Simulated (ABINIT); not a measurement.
## BaS: electron–phonon self-energy of the band edges in ABINIT

Aim: the zero-point and thermal shift of the gap of BaS in non-adiabatic Allen–Heine–Cardona theory.

Method: DFT LDA, scalar-relativistic, plane waves, PseudoDojo norm-conserving pseudopotentials, in ABINIT 10.8.3.

This is a report of a sequence of runs, with most program output left out.

## (1) Starting point

The structure is cubic, space group Fm-3m (No. 225). The conventional cell has a = 6.388 Å, b = 6.388 Å, c = 6.388 Å, α = 90.00°, β = 90.00°, γ = 90.00°. Ba has 6 S at 3.19 Å nearest. Nearest to S lie 6 Ba at 3.19 Å. Farther neighbours and most contacts between anions are not listed.

Coordinates:

```cif
data_structure
_symmetry_space_group_name_H-M 'P 1'
_symmetry_Int_Tables_number 1
_cell_length_a 4.5166
_cell_length_b 4.5166
_cell_length_c 4.5166
_cell_angle_alpha 60.000
_cell_angle_beta 60.000
_cell_angle_gamma 60.000
_cell_volume 65.15
loop_
_atom_site_label
_atom_site_type_symbol
_atom_site_fract_x
_atom_site_fract_y
_atom_site_fract_z
_atom_site_occupancy
Ba1 Ba 0.00000 0.00000 0.00000 1
S2 S 0.50000 0.50000 0.50000 1
```

## (2) Relaxation

Band edges move by tens of meV for each per cent of volume, so cell and ions are relaxed before anything is read from the bands.

relax.abi

```
# relaxation
ionmov 2
optcell 2
ecutsm 0.5
dilatmx 1.08
ntime 40
tolmxf 2.0d-06
tolvrs 1.0d-14
prtwf 0
prtden 0
chksymtnons 0

# basis, mesh and filling
ecut 28.5
ngkpt 6 6 6
nshiftk 1
shiftk 0.0 0.0 0.0
istwfk *1
occopt 1
nband 8
nstep 100
diemac 9.0
prtebands 0
prtgsr 0

# cell and atoms
acell 3*1.0 Angstrom
rprim 
    -3.19375 0.0 3.19375
    0.0 3.19375 3.19375
    -3.19375 3.19375 0.0
ntypat 2
znucl 56 16
natom 2
typat 1 2
xred 
    0.0 0.0 0.0
    0.5 0.5 0.5
pp_dirpath "./pseudo"
pseudos "Ba.upf, S.upf"
```

The run is started by

```bash
$ OMP_NUM_THREADS=1 mpirun -n 4 abinit relax.abi > relax.log
```

Elapsed: 36 s, on 4 MPI ranks of Arm Neoverse N1, shared host; peak memory 0.09 GiB.

The steps of the relaxation:

| step | energy less that of the first step (eV) | largest force (eV/Å) | volume (Å³) |
| --- | --- | --- | --- |
| 1 | 0.0000 | 0.0000 | 65.15 |
| 2 | -0.0056 | 0.0000 | 64.72 |
| 3 | -0.0219 | 0.0000 | 61.88 |
| 4 | -0.0220 | 0.0000 | 62.09 |
| 5 | -0.0220 | 0.0000 | 62.07 |

| conventional cell, symmetrised | before | after | change |
| --- | --- | --- | --- |
| a (Å) | 6.388 | 6.285 | -1.6 % |
| b (Å) | 6.388 | 6.285 | -1.6 % |
| c (Å) | 6.388 | 6.285 | -1.6 % |
| volume (Å³/atom) | 32.58 | 31.04 | -4.7 % |

The relaxed structure:

```xyz
2
Lattice="-3.1426 0.0000 3.1426 0.0000 3.1426 3.1426 -3.1426 3.1426 0.0000" Properties=species:S:1:pos:R:3 pbc="T T T"
Ba    0.0000    0.0000    0.0000
S    -3.1426    3.1426    3.1426
```

This step gave:

```yaml
free_energy: -1071.7207 eV
volume_per_atom: 31.04 Å³
pressure: -4.38e-5 GPa
```

The cell shrank by 4.7 % in volume.

## (3) Ground state

The ground state, with its potential written out for the Sternheimer part of the self-energy.

gs.abi

```
# ground state
tolvrs 1.0d-16
prtden 1
prtwf 1

# basis, mesh and filling
ecut 28.5
ngkpt 8 8 8
nshiftk 1
shiftk 0.0 0.0 0.0
istwfk *1
occopt 1
nband 8
nstep 100
diemac 9.0
prtebands 0
prtgsr 0

# cell and atoms
acell 3*1.0 Angstrom
rprim 
    -3.142643506 0.0 3.142643506
    0.0 3.142643506 3.142643506
    -3.142643506 3.142643506 0.0
ntypat 2
znucl 56 16
natom 2
typat 1 2
xred 
    0.0 0.0 0.0
    0.5 0.5 0.5
pp_dirpath "./pseudo"
pseudos "Ba.upf, S.upf"

prtpot 1
```

The run is started by

```bash
$ OMP_NUM_THREADS=1 mpirun -n 4 abinit gs.abi > gs.log
```

It took 19 s on 4 MPI ranks; peak memory 0.09 GiB; 77 s of CPU time.

Numbers from this step:

```yaml
free_energy: -1071.7210 eV
pressure: -0.006504 GPa
```

The run ends at a pressure of -0.01 GPa.

## (4) Linear response on the coarse mesh

Phonons and first-order potentials on the 4×4×4 mesh, with the field response for the long-range dipole terms.

dfpt.abi

```
ndtset 9

# common to the responses
getwfk_filepath "gso_WFK"
nqpt 1
kptopt 3
rfphon 1
rfatpol 1 2
rfdir 1 1 1
tolvrs 1.0d-08
prtpot 1
prtwf 0
prepgkk 0

# d/dk
qpt1 0.0 0.0 0.0
kptopt1 2
rfphon1 0
rfelfd1 2
iscf1 -3
tolvrs1 0.0
tolwfr1 1.0d-18
prtwf1 1
prtpot1 0

# zone centre: displacements and field
qpt2 0.0 0.0 0.0
kptopt2 2
rfelfd2 3
getddk2 1

# the other wavevectors
qpt3 0.25 0.0 0.0
qpt4 0.5 0.0 0.0
qpt5 0.25 0.25 0.0
qpt6 0.5 0.25 0.0
qpt7 -0.25 0.25 0.0
qpt8 0.5 0.5 0.0
qpt9 -0.25 0.5 0.25
getwfq_filepath3 "gso_WFK"
getwfq_filepath4 "gso_WFK"
getwfq_filepath5 "gso_WFK"
getwfq_filepath6 "gso_WFK"
getwfq_filepath7 "gso_WFK"
getwfq_filepath8 "gso_WFK"
getwfq_filepath9 "gso_WFK"

# basis, mesh and filling
ecut 28.5
ngkpt 8 8 8
nshiftk 1
shiftk 0.0 0.0 0.0
istwfk *1
occopt 1
nband 8
nstep 100
diemac 9.0
prtebands 0
prtgsr 0

# cell and atoms
acell 3*1.0 Angstrom
rprim 
    -3.142643506 0.0 3.142643506
    0.0 3.142643506 3.142643506
    -3.142643506 3.142643506 0.0
ntypat 2
znucl 56 16
natom 2
typat 1 2
xred 
    0.0 0.0 0.0
    0.5 0.5 0.5
pp_dirpath "./pseudo"
pseudos "Ba.upf, S.upf"
```

The run is started by

```bash
$ OMP_NUM_THREADS=1 mpirun -n 4 abinit dfpt.abi > dfpt.log
```

Elapsed: 1.7 h, on 4 MPI ranks; peak memory 0.26 GiB; 6.6 h of CPU time.

ε∞:

```
5.20 0.00 0.00
0.00 5.20 0.00
0.00 0.00 5.20
```

The ε∞ is isotropic, 5.20.

## (5) Bands for the sum, k-mesh 4×4×4

The sum over wavevectors needs wavefunctions at k + q, with a few empty bands.

nscf4_18.abi

```
# bands on the mesh of the sum
iscf -2
getden_filepath "gso_DEN"
tolwfr 1.0d-16
nbdbuf 4
prtwf 1

# basis, mesh and filling
ecut 28.5
ngkpt 4 4 4
nshiftk 1
shiftk 0.0 0.0 0.0
istwfk *1
occopt 1
nband 22
nstep 100
diemac 9.0
prtebands 0
prtgsr 0

# cell and atoms
acell 3*1.0 Angstrom
rprim 
    -3.142643506 0.0 3.142643506
    0.0 3.142643506 3.142643506
    -3.142643506 3.142643506 0.0
ntypat 2
znucl 56 16
natom 2
typat 1 2
xred 
    0.0 0.0 0.0
    0.5 0.5 0.5
pp_dirpath "./pseudo"
pseudos "Ba.upf, S.upf"
```

The run is started by

```bash
$ OMP_NUM_THREADS=1 mpirun -n 4 abinit nscf4_18.abi > nscf4_18.log
```

The job ended after 10 s (4 MPI ranks; peak memory 0.07 GiB).

This step gave:

```
gap on the mesh of this run : 1.861 eV
```

## (6) The electron–phonon self-energy, k-mesh 4×4×4, fine mesh 4×4×4

The Fan–Migdal and Debye–Waller terms at the band edges. High empty bands enter by the Sternheimer equation, and the divergence of polar coupling at the zone centre is integrated analytically.

eph_q4.abi

```
# electron-phonon self-energy
optdriver 7
eph_task 4
getddb_filepath "merged_DDB"
getdvdb_filepath "merged_DVDB"
getwfk_filepath "nscf4_18o_WFK"
getpot_filepath "gso_POT"
ddb_ngqpt 4 4 4
eph_ngqpt_fine 4 4 4
eph_stern 1
eph_intmeth 1
zcut 0.01 eV
tmesh 0.0 100.0 9
gw_qprange 0
symsigma 1
eph_frohl_ntheta 12
nfreqsp 241
freqspmax 2.4 eV
prtphdos 0
mixprec 1
boxcutmin 1.1
tolwfr 1.0d-14

# basis, mesh and filling
ecut 28.5
ngkpt 4 4 4
nshiftk 1
shiftk 0.0 0.0 0.0
istwfk *1
occopt 1
nband 18
nstep 100
diemac 9.0
prtebands 0
prtgsr 0

# cell and atoms
acell 3*1.0 Angstrom
rprim 
    -3.142643506 0.0 3.142643506
    0.0 3.142643506 3.142643506
    -3.142643506 3.142643506 0.0
ntypat 2
znucl 56 16
natom 2
typat 1 2
xred 
    0.0 0.0 0.0
    0.5 0.5 0.5
pp_dirpath "./pseudo"
pseudos "Ba.upf, S.upf"
```

mrgddb.in

```
merged_DDB
merged
8
dfpto_DS2_DDB
dfpto_DS3_DDB
dfpto_DS4_DDB
dfpto_DS5_DDB
dfpto_DS6_DDB
dfpto_DS7_DDB
dfpto_DS8_DDB
dfpto_DS9_DDB
```

mrgdv.in

```
merged_DVDB
merged
28
dfpto_DS2_POT1
dfpto_DS2_POT4
dfpto_DS3_POT1
dfpto_DS3_POT2
dfpto_DS3_POT4
dfpto_DS3_POT5
dfpto_DS4_POT1
dfpto_DS4_POT2
dfpto_DS4_POT4
dfpto_DS4_POT5
dfpto_DS5_POT1
dfpto_DS5_POT4
dfpto_DS6_POT1
dfpto_DS6_POT2
dfpto_DS6_POT3
dfpto_DS6_POT4
dfpto_DS6_POT5
dfpto_DS6_POT6
dfpto_DS7_POT1
dfpto_DS7_POT3
dfpto_DS7_POT4
dfpto_DS7_POT6
dfpto_DS8_POT1
dfpto_DS8_POT4
dfpto_DS9_POT1
dfpto_DS9_POT2
dfpto_DS9_POT4
dfpto_DS9_POT5
```

The run is started by

```bash
$ OMP_NUM_THREADS=1 mpirun -n 4 abinit eph_q4.abi > eph_q4.log
```

It took 9.4 s on 4 MPI ranks; peak memory 0.09 GiB; 37 s of CPU time.

Bands 1 to 8 are filled; E_QP and Z are left blank where the level sits near a pole and the linearised equation fails. Self energy, by row:

| T (K) | k1 | k2 | k3 | band | E_KS (eV) | E_QP (eV) | E_QP - E_KS (eV) | Re Sigma(E_KS) (eV) | Im Sigma(E_KS) (eV) | Z | Fan-Migdal (eV) | Debye-Waller (eV) |
| --- | --- | --- | --- | --- | --- | --- | --- | --- | --- | --- | --- | --- |
| 0 | 0 | 0 | 0 | 6 | 3.868 | 4.014 | 0.146 | 0.157 | -0.001 | 0.931 | -0.2 | 0.357 |
| 0 | 0 | 0 | 0 | 7 | 3.868 | 4.014 | 0.146 | 0.157 | -0.001 | 0.931 | -0.2 | 0.357 |
| 0 | 0 | 0 | 0 | 8 | 3.868 | 4.014 | 0.146 | 0.157 | -0.001 | 0.931 | -0.2 | 0.357 |
| 0 | 0 | 0 | 0 | 9 | 7.434 | 7.278 | -0.156 | -0.16 | 0 | 0.974 | -0.353 | 0.193 |
| 300 | 0 | 0 | 0 | 6 | 3.868 | 4.021 | 0.153 | 0.189 | -0.002 | 0.813 | -0.921 | 1.11 |
| 300 | 0 | 0 | 0 | 7 | 3.868 | 4.021 | 0.153 | 0.189 | -0.002 | 0.813 | -0.921 | 1.11 |
| 300 | 0 | 0 | 0 | 8 | 3.868 | 4.021 | 0.153 | 0.189 | -0.002 | 0.813 | -0.921 | 1.11 |
| 300 | 0 | 0 | 0 | 9 | 7.434 | 7.244 | -0.19 | -0.207 | -0.001 | 0.914 | -0.892 | 0.684 |
| 600 | 0 | 0 | 0 | 6 | 3.868 | 4.03 | 0.162 | 0.236 | -0.005 | 0.685 | -1.914 | 2.15 |
| 600 | 0 | 0 | 0 | 7 | 3.868 | 4.03 | 0.162 | 0.236 | -0.005 | 0.685 | -1.914 | 2.15 |
| 600 | 0 | 0 | 0 | 8 | 3.868 | 4.03 | 0.162 | 0.236 | -0.005 | 0.685 | -1.914 | 2.15 |
| 600 | 0 | 0 | 0 | 9 | 7.434 | 7.203 | -0.231 | -0.273 | -0.002 | 0.846 | -1.607 | 1.334 |
| 0 | 0.5 | 0.5 | 0 | 7 | 3.768 | 3.908 | 0.14 | 0.158 | -0.001 | 0.886 | -0.194 | 0.352 |
| 0 | 0.5 | 0.5 | 0 | 8 | 3.768 | 3.908 | 0.14 | 0.158 | -0.001 | 0.886 | -0.194 | 0.352 |
| 0 | 0.5 | 0.5 | 0 | 9 | 5.73 | 5.602 | -0.128 | -0.13 | 0 | 0.979 | -0.142 | 0.012 |
| 300 | 0.5 | 0.5 | 0 | 7 | 3.768 | 3.892 | 0.123 | 0.198 | -0.006 | 0.625 | -0.939 | 1.137 |
| 300 | 0.5 | 0.5 | 0 | 8 | 3.768 | 3.892 | 0.123 | 0.198 | -0.006 | 0.625 | -0.939 | 1.137 |
| 300 | 0.5 | 0.5 | 0 | 9 | 5.73 | 5.628 | -0.102 | -0.109 | -0.001 | 0.936 | -0.144 | 0.035 |
| 600 | 0.5 | 0.5 | 0 | 7 | 3.768 | - | - | 0.256 | -0.014 | - | -1.951 | 2.207 |
| 600 | 0.5 | 0.5 | 0 | 8 | 3.768 | - | - | 0.256 | -0.014 | - | -1.951 | 2.207 |
| 600 | 0.5 | 0.5 | 0 | 9 | 5.73 | 5.658 | -0.071 | -0.081 | -0.001 | 0.883 | -0.148 | 0.067 |

Non-adiabatic Allen-Heine-Cardona theory, fixed cell. Table of shift of the fundamental gap, on the mass shell by temperature:

| temperature (K) | shift of the fundamental gap, on the mass shell (meV) |
| --- | --- |
| 0 | -287 |
| 100 | -287 |
| 200 | -292 |
| 300 | -298 |
| 400 | -304 |
| 500 | -310 |
| 600 | -317 |
| 700 | -323 |
| 800 | -331 |

## (7) Self-energy, k-mesh 8×8×8, fine mesh 8×8×8

A denser mesh for the sum, with the potentials interpolated from the coarse one.

eph_q8.abi, as its differences from eph_q4.abi of step 6:

```diff
@@ -5,6 +5,6 @@
 getdvdb_filepath "merged_DVDB"
-getwfk_filepath "nscf4_18o_WFK"
+getwfk_filepath "nscf8_18o_WFK"
 getpot_filepath "gso_POT"
 ddb_ngqpt 4 4 4
-eph_ngqpt_fine 4 4 4
+eph_ngqpt_fine 8 8 8
 eph_stern 1
@@ -25,3 +25,3 @@
 ecut 28.5
-ngkpt 4 4 4
+ngkpt 8 8 8
 nshiftk 1
```

The run is started by

```bash
$ OMP_NUM_THREADS=1 mpirun -n 4 abinit eph_q8.abi > eph_q8.log
```

The job ended after 26 s (4 MPI ranks; peak memory 0.1 GiB).

Bands 1 to 8 are filled; E_QP and Z are left blank where the level sits near a pole and the linearised equation fails. Self energy, by row:

| T (K) | k1 | k2 | k3 | band | E_KS (eV) | E_QP (eV) | E_QP - E_KS (eV) | Re Sigma(E_KS) (eV) | Im Sigma(E_KS) (eV) | Z | Fan-Migdal (eV) | Debye-Waller (eV) |
| --- | --- | --- | --- | --- | --- | --- | --- | --- | --- | --- | --- | --- |
| 0 | 0 | 0 | 0 | 6 | 3.868 | 3.955 | 0.087 | 0.1 | -0.001 | 0.874 | -0.262 | 0.362 |
| 0 | 0 | 0 | 0 | 7 | 3.868 | 3.955 | 0.087 | 0.1 | -0.001 | 0.874 | -0.262 | 0.362 |
| 0 | 0 | 0 | 0 | 8 | 3.868 | 3.955 | 0.087 | 0.1 | -0.001 | 0.874 | -0.262 | 0.362 |
| 0 | 0 | 0 | 0 | 9 | 7.434 | 7.345 | -0.089 | -0.097 | -0.001 | 0.924 | -0.293 | 0.196 |
| 300 | 0 | 0 | 0 | 6 | 3.868 | 3.967 | 0.099 | 0.145 | -0.005 | 0.687 | -1.034 | 1.179 |
| 300 | 0 | 0 | 0 | 7 | 3.868 | 3.967 | 0.099 | 0.145 | -0.005 | 0.687 | -1.034 | 1.179 |
| 300 | 0 | 0 | 0 | 8 | 3.868 | 3.967 | 0.099 | 0.145 | -0.005 | 0.687 | -1.034 | 1.179 |
| 300 | 0 | 0 | 0 | 9 | 7.434 | 7.318 | -0.116 | -0.153 | -0.003 | 0.761 | -0.885 | 0.732 |
| 600 | 0 | 0 | 0 | 6 | 3.868 | 3.979 | 0.111 | 0.217 | -0.01 | 0.51 | -2.072 | 2.289 |
| 600 | 0 | 0 | 0 | 7 | 3.868 | 3.979 | 0.111 | 0.217 | -0.01 | 0.51 | -2.072 | 2.289 |
| 600 | 0 | 0 | 0 | 8 | 3.868 | 3.979 | 0.111 | 0.217 | -0.01 | 0.51 | -2.072 | 2.289 |
| 600 | 0 | 0 | 0 | 9 | 7.434 | 7.29 | -0.144 | -0.232 | -0.006 | 0.62 | -1.662 | 1.43 |
| 0 | 0.5 | 0.5 | 0 | 7 | 3.768 | 3.863 | 0.095 | 0.1 | -0.004 | 0.95 | -0.257 | 0.357 |
| 0 | 0.5 | 0.5 | 0 | 8 | 3.768 | 3.863 | 0.095 | 0.1 | -0.004 | 0.95 | -0.257 | 0.357 |
| 0 | 0.5 | 0.5 | 0 | 9 | 5.73 | 5.663 | -0.066 | -0.069 | 0 | 0.96 | -0.081 | 0.012 |
| 300 | 0.5 | 0.5 | 0 | 7 | 3.768 | - | - | 0.147 | -0.022 | - | -1.064 | 1.211 |
| 300 | 0.5 | 0.5 | 0 | 8 | 3.768 | - | - | 0.147 | -0.022 | - | -1.064 | 1.211 |
| 300 | 0.5 | 0.5 | 0 | 9 | 5.73 | 5.678 | -0.052 | -0.058 | -0.001 | 0.897 | -0.095 | 0.037 |
| 600 | 0.5 | 0.5 | 0 | 7 | 3.768 | - | - | 0.222 | -0.051 | - | -2.133 | 2.355 |
| 600 | 0.5 | 0.5 | 0 | 8 | 3.768 | - | - | 0.222 | -0.051 | - | -2.133 | 2.355 |
| 600 | 0.5 | 0.5 | 0 | 9 | 5.73 | 5.692 | -0.037 | -0.046 | -0.002 | 0.816 | -0.117 | 0.071 |

Non-adiabatic Allen-Heine-Cardona theory, fixed cell. Table of shift of the fundamental gap, on the mass shell by temperature:

| temperature (K) | shift of the fundamental gap, on the mass shell (meV) |
| --- | --- |
| 0 | -169 |
| 100 | -172 |
| 200 | -185 |
| 300 | -203 |
| 400 | -222 |
| 500 | -242 |
| 600 | -263 |
| 700 | -283 |
| 800 | -304 |

On the mass shell the zero-point shift moves by +118 meV from the mesh before.

## (8) Self-energy, k-mesh 16×16×16, fine mesh 16×16×16

eph_q16.abi, as its differences from eph_q8.abi of step 7:

```diff
@@ -5,6 +5,6 @@
 getdvdb_filepath "merged_DVDB"
-getwfk_filepath "nscf8_18o_WFK"
+getwfk_filepath "nscf16_18o_WFK"
 getpot_filepath "gso_POT"
 ddb_ngqpt 4 4 4
-eph_ngqpt_fine 8 8 8
+eph_ngqpt_fine 16 16 16
 eph_stern 1
@@ -25,3 +25,3 @@
 ecut 28.5
-ngkpt 8 8 8
+ngkpt 16 16 16
 nshiftk 1
```

The run is started by

```bash
$ OMP_NUM_THREADS=1 mpirun -n 4 abinit eph_q16.abi > eph_q16.log
```

Wall time 2 min (4 MPI ranks); peak memory 0.16 GiB.

Bands 1 to 8 are filled; E_QP and Z are left blank where the level sits near a pole and the linearised equation fails. Self energy, by row:

| T (K) | k1 | k2 | k3 | band | E_KS (eV) | E_QP (eV) | E_QP - E_KS (eV) | Re Sigma(E_KS) (eV) | Im Sigma(E_KS) (eV) | Z | Fan-Migdal (eV) | Debye-Waller (eV) |
| --- | --- | --- | --- | --- | --- | --- | --- | --- | --- | --- | --- | --- |
| 0 | 0 | 0 | 0 | 6 | 3.868 | 3.928 | 0.06 | 0.08 | -0.003 | 0.751 | -0.283 | 0.363 |
| 0 | 0 | 0 | 0 | 7 | 3.868 | 3.928 | 0.06 | 0.08 | -0.003 | 0.751 | -0.283 | 0.363 |
| 0 | 0 | 0 | 0 | 8 | 3.868 | 3.928 | 0.06 | 0.08 | -0.003 | 0.751 | -0.283 | 0.363 |
| 0 | 0 | 0 | 0 | 9 | 7.434 | 7.366 | -0.068 | -0.073 | -0.004 | 0.929 | -0.27 | 0.197 |
| 300 | 0 | 0 | 0 | 6 | 3.868 | 3.953 | 0.085 | 0.134 | -0.022 | 0.63 | -1.087 | 1.222 |
| 300 | 0 | 0 | 0 | 7 | 3.868 | 3.953 | 0.085 | 0.134 | -0.022 | 0.63 | -1.087 | 1.222 |
| 300 | 0 | 0 | 0 | 8 | 3.868 | 3.953 | 0.085 | 0.134 | -0.022 | 0.63 | -1.087 | 1.222 |
| 300 | 0 | 0 | 0 | 9 | 7.434 | 7.327 | -0.107 | -0.137 | -0.018 | 0.779 | -0.897 | 0.76 |
| 600 | 0 | 0 | 0 | 6 | 3.868 | 3.981 | 0.113 | 0.224 | -0.054 | 0.505 | -2.15 | 2.374 |
| 600 | 0 | 0 | 0 | 7 | 3.868 | 3.981 | 0.113 | 0.224 | -0.054 | 0.505 | -2.15 | 2.374 |
| 600 | 0 | 0 | 0 | 8 | 3.868 | 3.981 | 0.113 | 0.224 | -0.054 | 0.505 | -2.15 | 2.374 |
| 600 | 0 | 0 | 0 | 9 | 7.434 | 7.289 | -0.145 | -0.232 | -0.036 | 0.625 | -1.717 | 1.486 |
| 0 | 0.5 | 0.5 | 0 | 7 | 3.768 | 3.827 | 0.059 | 0.081 | -0.004 | 0.726 | -0.277 | 0.358 |
| 0 | 0.5 | 0.5 | 0 | 8 | 3.768 | 3.827 | 0.059 | 0.081 | -0.004 | 0.726 | -0.277 | 0.358 |
| 0 | 0.5 | 0.5 | 0 | 9 | 5.73 | 5.69 | -0.04 | -0.045 | -0.001 | 0.89 | -0.057 | 0.012 |
| 300 | 0.5 | 0.5 | 0 | 7 | 3.768 | - | - | 0.148 | -0.022 | - | -1.107 | 1.255 |
| 300 | 0.5 | 0.5 | 0 | 8 | 3.768 | - | - | 0.148 | -0.022 | - | -1.107 | 1.255 |
| 300 | 0.5 | 0.5 | 0 | 9 | 5.73 | 5.696 | -0.034 | -0.048 | -0.005 | 0.713 | -0.086 | 0.038 |
| 600 | 0.5 | 0.5 | 0 | 7 | 3.768 | - | - | 0.258 | -0.051 | - | -2.186 | 2.443 |
| 600 | 0.5 | 0.5 | 0 | 8 | 3.768 | - | - | 0.258 | -0.051 | - | -2.186 | 2.443 |
| 600 | 0.5 | 0.5 | 0 | 9 | 5.73 | 5.697 | -0.033 | -0.062 | -0.012 | 0.532 | -0.136 | 0.074 |

Non-adiabatic Allen-Heine-Cardona theory, fixed cell. Table of shift of the fundamental gap, on the mass shell by temperature:

| temperature (K) | shift of the fundamental gap, on the mass shell (meV) |
| --- | --- |
| 0 | -125 |
| 100 | -129 |
| 200 | -152 |
| 300 | -182 |
| 400 | -216 |
| 500 | -250 |
| 600 | -286 |
| 700 | -321 |
| 800 | -357 |

On the mass shell the zero-point shift moves by +44 meV from the mesh before.

## (9) Bands for the sum, k-mesh 24×24×24

Against step 5, at the same geometry, the k-mesh changes.

nscf24_18.abi, as its differences from nscf4_18.abi of step 5:

```diff
@@ -9,3 +9,3 @@
 ecut 28.5
-ngkpt 4 4 4
+ngkpt 24 24 24
 nshiftk 1
```

The mesh is denser.

The run is started by

```bash
$ OMP_NUM_THREADS=1 mpirun -n 4 abinit nscf24_18.abi > nscf24_18.log
```

Wall time 6.2 min (4 MPI ranks); peak memory 0.18 GiB; 25 min of CPU time.

## (10) The electron–phonon self-energy, k-mesh 24×24×24, fine mesh 24×24×24

eph_q24.abi, as its differences from eph_q16.abi of step 8:

```diff
@@ -5,6 +5,6 @@
 getdvdb_filepath "merged_DVDB"
-getwfk_filepath "nscf16_18o_WFK"
+getwfk_filepath "nscf24_18o_WFK"
 getpot_filepath "gso_POT"
 ddb_ngqpt 4 4 4
-eph_ngqpt_fine 16 16 16
+eph_ngqpt_fine 24 24 24
 eph_stern 1
@@ -25,3 +25,3 @@
 ecut 28.5
-ngkpt 16 16 16
+ngkpt 24 24 24
 nshiftk 1
```

The run is started by

```bash
$ OMP_NUM_THREADS=1 mpirun -n 4 abinit eph_q24.abi > eph_q24.log
```

The job ended after 5.5 min (4 MPI ranks; peak memory 0.28 GiB; 22 min of CPU time).

Bands 1 to 8 are filled; E_QP and Z are left blank where the level sits near a pole and the linearised equation fails. Self energy, by row:

| T (K) | k1 | k2 | k3 | band | E_KS (eV) | E_QP (eV) | E_QP - E_KS (eV) | Re Sigma(E_KS) (eV) | Im Sigma(E_KS) (eV) | Z | Fan-Migdal (eV) | Debye-Waller (eV) |
| --- | --- | --- | --- | --- | --- | --- | --- | --- | --- | --- | --- | --- |
| 0 | 0 | 0 | 0 | 6 | 3.868 | 3.92 | 0.052 | 0.077 | -0.005 | 0.672 | -0.287 | 0.364 |
| 0 | 0 | 0 | 0 | 7 | 3.868 | 3.92 | 0.052 | 0.077 | -0.005 | 0.672 | -0.287 | 0.364 |
| 0 | 0 | 0 | 0 | 8 | 3.868 | 3.92 | 0.052 | 0.077 | -0.005 | 0.672 | -0.287 | 0.364 |
| 0 | 0 | 0 | 0 | 9 | 7.434 | 7.377 | -0.057 | -0.065 | -0.005 | 0.872 | -0.263 | 0.198 |
| 300 | 0 | 0 | 0 | 6 | 3.868 | - | - | 0.132 | -0.037 | - | -1.104 | 1.236 |
| 300 | 0 | 0 | 0 | 7 | 3.868 | - | - | 0.132 | -0.037 | - | -1.104 | 1.236 |
| 300 | 0 | 0 | 0 | 8 | 3.868 | - | - | 0.132 | -0.037 | - | -1.104 | 1.236 |
| 300 | 0 | 0 | 0 | 9 | 7.434 | 7.344 | -0.09 | -0.146 | -0.021 | 0.614 | -0.916 | 0.77 |
| 600 | 0 | 0 | 0 | 6 | 3.868 | - | - | 0.223 | -0.094 | - | -2.179 | 2.403 |
| 600 | 0 | 0 | 0 | 7 | 3.868 | - | - | 0.223 | -0.094 | - | -2.179 | 2.403 |
| 600 | 0 | 0 | 0 | 8 | 3.868 | - | - | 0.223 | -0.094 | - | -2.179 | 2.403 |
| 600 | 0 | 0 | 0 | 9 | 7.434 | - | - | -0.265 | -0.043 | - | -1.769 | 1.505 |
| 0 | 0.5 | 0.5 | 0 | 7 | 3.768 | 3.82 | 0.052 | 0.078 | -0.006 | 0.66 | -0.28 | 0.358 |
| 0 | 0.5 | 0.5 | 0 | 8 | 3.768 | 3.82 | 0.052 | 0.078 | -0.006 | 0.66 | -0.28 | 0.358 |
| 0 | 0.5 | 0.5 | 0 | 9 | 5.73 | 5.697 | -0.033 | -0.04 | -0.002 | 0.817 | -0.052 | 0.012 |
| 300 | 0.5 | 0.5 | 0 | 7 | 3.768 | - | - | 0.141 | -0.046 | - | -1.129 | 1.27 |
| 300 | 0.5 | 0.5 | 0 | 8 | 3.768 | - | - | 0.141 | -0.046 | - | -1.129 | 1.27 |
| 300 | 0.5 | 0.5 | 0 | 9 | 5.73 | 5.701 | -0.029 | -0.052 | -0.014 | 0.556 | -0.09 | 0.039 |
| 600 | 0.5 | 0.5 | 0 | 7 | 3.768 | - | - | 0.243 | -0.115 | - | -2.231 | 2.474 |
| 600 | 0.5 | 0.5 | 0 | 8 | 3.768 | - | - | 0.243 | -0.115 | - | -2.231 | 2.474 |
| 600 | 0.5 | 0.5 | 0 | 9 | 5.73 | - | - | -0.08 | -0.034 | - | -0.155 | 0.075 |

Non-adiabatic Allen-Heine-Cardona theory, fixed cell. The shift of the fundamental gap, on the mass shell by temperature:

| temperature (K) | shift of the fundamental gap, on the mass shell (meV) |
| --- | --- |
| 0 | -117 |
| 100 | -122 |
| 200 | -149 |
| 300 | -184 |
| 400 | -223 |
| 500 | -262 |
| 600 | -303 |
| 700 | -344 |
| 800 | -387 |

On the mass shell the zero-point shift moves by +8 meV from the mesh before.

[end of part 1 of 2]

[Launcher and loader lines and one remark on files are left out of these logs.]

[Logs are printed without paths, hosts, clocks, repeated set-up lines and the standing remarks that a program may print on its own settings, such as how far it seeks lower states.]

[Hosts, paths, dates, database ids (printed as entryN), source tags and the programs' standing remarks are cut or masked in the printed files.]
